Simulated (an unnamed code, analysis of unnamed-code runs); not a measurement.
# A hop of Zn in Al2ZnS4 (Fd-3m), charge 0, part 2 of 5

How high is the barrier when Zn changes place in Al2ZnS4 (Fd-3m)? The case: V_Zn hop (4.3 Å), charge 0, in a cell of 56 host atoms with 1 Zn taken out.

unnamed code; plane-wave PAW DFT, PBEsol; nudged elastic band between two relaxed defect structures.

So far. Step 2 (Relaxation of the start point, charge 0): After 120 cycles the residual stands at 0.0095, against 0.040 at cycle 61 and a least value of 0.0056. The cap of 120 cycles in the input ended the loop.

## (4) Relaxation of the end point, charge 0

Level of this step: plane-wave PAW DFT, PBEsol; relaxation of all atoms of a defect supercell (unnamed code).

The end point is relaxed in the same cell and settings, so that the two energies compare. Atoms more than 3.2 Å from the middle of the hop start where the first relaxation left them, the nearer ones on or close to their ideal places, with small random displacements.

q0.end/input.yaml

```yaml
crystal:
  lattice:
    - [9.9740448, 0.0, 0.0]
    - [0.0, 9.9740448, 0.0]
    - [0.0, 0.0, 9.9740448]
  atoms:
    - { symbol: Al, position: [0.37522156, 0.3755999, 0.62528963] }
    - { symbol: Al, position: [0.37732436, 0.87481521, 0.12515921] }
[... 1 atom line left out ...]
    - { symbol: Al, position: [0.87498058, 0.87520553, 0.61573007] }
[... 1 atom line left out ...]
    - { symbol: Al, position: [0.37718689, 0.62493836, 0.37459454] }
    - { symbol: Al, position: [0.87490828, 0.11556289, 0.37519861] }
[... 3 atom lines left out ...]
    - { symbol: Al, position: [0.62569535, 0.12392284, 0.12596278] }
[... 10 atom lines left out ...]
    - { symbol: Zn, position: [0.75, -0.25, 0.25] }
[... 6 atom lines left out ...]
    - { symbol: S, position: [0.36593313, 0.86593313, 0.36593313] }
[... 5 atom lines left out ...]
    - { symbol: S, position: [0.88406687, 0.88406687, 0.38406687] }
[... 7 atom lines left out ...]
    - { symbol: S, position: [0.63406687, 0.86593313, 0.63406687] }
[... 2 atom lines left out ...]
    - { symbol: S, position: [0.63406687, 0.13406687, 0.36593313] }
[... 4 atom lines left out ...]
    - { symbol: S, position: [0.61593313, 0.88406687, 0.11593313] }
[... 3 atom lines left out ...]
    - { symbol: S, position: [0.61593313, 0.61593313, 0.38406687] }
basis:
  ecutwfc: 420
  xc_grid: 2
hamiltonian:
  xc: pbesol
kpoints:
  mp_grid: { grid: [1, 1, 1], shift: [0.25, 0.25, 0.25] }
scf:
  occupations: { method: fermi_dirac, width: 0.01 }
  max_iter: 120
output:
  forces: true
relax:
  f_tol: 0.02
  max_steps: 70
  random_displacement: { amplitude: 0.01, seed: 2939 }
```

The run is started by

```
> dft run input.yaml --threads 4 --pin off --max-ram 7536MiB --backend cpu --events-out ev --progress --plain --runs-dir out
```

Numbers of over 12 decimals in the logs are rounded to 6 here.

Log:

```text
[...]
Crystal: 55 atoms, lattice volume = 992.234 Å³
Basis set: ecut = 420 eV, 19381 PW (Γ), exchange–correlation on 144×144×144 points (8 copies of the dense FFT grid, shifted against one another)
Bands: 217, of which v1, the nominal top of the filled ones, is band 162 counted from 1 (161 counted from 0)
Symmetry: 1 space group operations
k-points: 1
[...]
SCF iter   1: F=—  HF=-59731.568092 eV  |F-HF|=—  |Δ(HF+E_count)|=         —  Δρ=9.56e-3  dr2=2.63e0  ethr=1.77e-3  ⟨swp⟩=7.0  Hψ=1026  notcnv=0  defer=31
[...]
SCF iter  15: F=-59731.112447 eV  HF=-59731.112451 eV  |F-HF|=4.73e-6  |Δ(HF+E_count)|=   3.01e-6  Δρ=1.30e-5  dr2=5.95e-6  ethr=3.09e-9  ⟨swp⟩=4.0  Hψ=566  notcnv=0
SCF 1 converged in 15 iterations: F = -59731.112447 eV  dr2 = 5.95e-6
[...]
max |Σ_I F_I| component: 2.07e-5 eV/Å
--- Relaxed structure (5 steps of the walk, 5 accepted, 0 SCFs on fresh bases) ---
  F+E_penalty+E_count = -59731.62456685 eV   max|allowed force component| = 1.765e-2 eV/Å
  atoms:
    - { symbol: Al, position: [0.375000, 0.372244, 0.624713] }
    - { symbol: Al, position: [0.374494, 0.874589, 0.134202] }
    [... 1 atom left out ...]
    - { symbol: Al, position: [0.871980, 0.874953, 0.624839] }
[...]
- { symbol: Al, position: [0.871841, 0.124638, 0.374928] }
[...]
- { symbol: Zn, position: [0.749264, -0.247087, 0.252865] }
[...]
- { symbol: S, position: [0.370102, 0.870225, 0.370296] }
[...]
- { symbol: S, position: [0.886919, 0.883643, 0.383717] }
    [... 7 atoms left out ...]
    - { symbol: S, position: [0.634791, 0.863294, 0.634901] }
    [... 2 atoms left out ...]
    - { symbol: S, position: [0.634654, 0.134798, 0.363403] }
    [... 4 atoms left out ...]
    - { symbol: S, position: [0.616207, 0.883085, 0.114092] }
    [... 3 atoms left out ...]
    - { symbol: S, position: [0.616179, 0.614062, 0.383026] }
[key lines of the parts left out:]
SCF converged after 8 iterations
Free energy (F): -59731.624567 eV
Fermi energy:    5.980361 eV
```

Wall time 44 s (4 threads of Arm Neoverse V1, shared host); peak memory 1.5 GiB; 2.8 min of CPU time.

The steps of the relaxation:

```
step  energy less that of the first step (eV)  largest force component (eV/Å)
   1                                   0.0000                          1.6173
   2                                  -0.4068                          0.7023
   3                                  -0.4811                          0.1447
   4                                  -0.5110                          0.0318
   5                                  -0.5121                          0.0177
```

The atoms that moved most (Å, from the sites as typed, ahead of the random displacement):

| atom | dx | dy | dz | length |
| --- | --- | --- | --- | --- |
| Al14 | 0.184 | -0.008 | -0.008 | 0.185 |
| Al7 | -0.030 | 0.090 | -0.003 | 0.095 |
| Al4 | -0.029 | -0.003 | 0.090 | 0.095 |
| Al6 | -0.027 | 0.091 | -0.002 | 0.095 |
| Al2 | -0.028 | -0.002 | 0.090 | 0.094 |
| S29 | 0.042 | 0.043 | 0.043 | 0.074 |
| Al15 | 0.001 | -0.057 | 0.002 | 0.057 |
| Al16 | 0.000 | 0.004 | -0.055 | 0.055 |

Neighbours of Zn22 at the end:

| atom | distance (Å) |
| --- | --- |
| S35 | 2.300 |
| S51 | 2.316 |
| S55 | 2.316 |
| S27 | 2.351 |
| Al7 | 4.089 |
| Al4 | 4.092 |
| Al2 | 4.104 |
| Al6 | 4.106 |
| Al12 | 4.107 |
| Al11 | 4.108 |
| S46 | 4.127 |
| S43 | 4.127 |
| S29 | 4.128 |
| S38 | 4.153 |
| S39 | 4.154 |
| Al10 | 4.160 |

This step gave:

```
free energy                                                                                       : -59731.6246 eV
smearing term TS                                                                                  : 0.02771 eV
r.m.s. move of the farther half of the atoms                                                      : 0.01742 Å
largest move from the ideal geometry of this structure, a common shift of the far atoms taken out : 0.09361 Å
```

The relaxation gained 0.512 eV and ended with a largest force component of 0.018 eV/Å. The end lies within 1 meV of the start.

(Part 2 of 5 ends here.)

[Logs are printed without paths, hosts, clocks, repeated set-up lines and the standing remarks that a program may print on its own settings, such as how far it seeks lower states.]

[Hosts, paths, dates, database ids (printed as entryN), source tags and the programs' standing remarks are cut or masked in the printed files.]
